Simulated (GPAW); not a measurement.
An input for GPAW 26.7.0 (CsGeBr3 (R3m)):

```python
import json
import numpy as np
from gpaw.mpi import world
from gpaw.response.g0w0 import G0W0

gw = G0W0('full.gpw',
    filename='gw',
    kpts=[0, 3],
    bands=(15, 19),
    ecut=78,
    nbands=284,
    integrate_gamma='WS',
    ppa=True)
gw.calculate()
res = {mode: {k: v for k, v in r.items() if k != 'sigma_eskwn'}
       for mode, r in gw.all_results.items()}

if world.rank == 0:
    with open('result.json', 'w') as f:
        json.dump(res, f, default=lambda x: x.tolist())
```

```sh
mpirun -n 4 gpaw python run.py
```

The stored states that it reads are on a 2×2×2 mesh. The structure is trigonal, space group R3m (No. 160). The conventional cell has a = 7.939 Å, b = 7.939 Å, c = 10.005 Å, α = 90.00°, β = 90.00°, γ = 120.00°. Nearest to Cs lie 12 Br at 3.97 to 4.09 Å. Ge has 6 Br at 2.55 to 3.14 Å nearest. Br has 2 Ge at 2.55 to 3.14 Å and 4 Cs at 3.97 to 4.09 Å nearest. Farther neighbours and most contacts between anions are not listed.

Q: Estimate wall time and host memory on 4 MPI ranks of Arm Neoverse V2, shared host.

It took 28 s; on shared hardware allow 14 s to 55 s. Peak host memory was 1.6 GiB.

The screening grows as filled bands × empty bands × pairs of k points, times the square of the screening basis for the matrix.

[Paths, hosts, dates, memory and timing lines, banners, echoed tables and standing remarks are left out of the program output.]

[Logs are printed without paths, hosts, clocks, repeated set-up lines and the standing remarks that a program may print on its own settings, such as how far it seeks lower states.]

[Runs of the session that timed out or met a known fault of the program may be left out.]

[Hosts, paths, dates, database ids (printed as entryN), source tags and the programs' standing remarks are cut or masked in the printed files.]
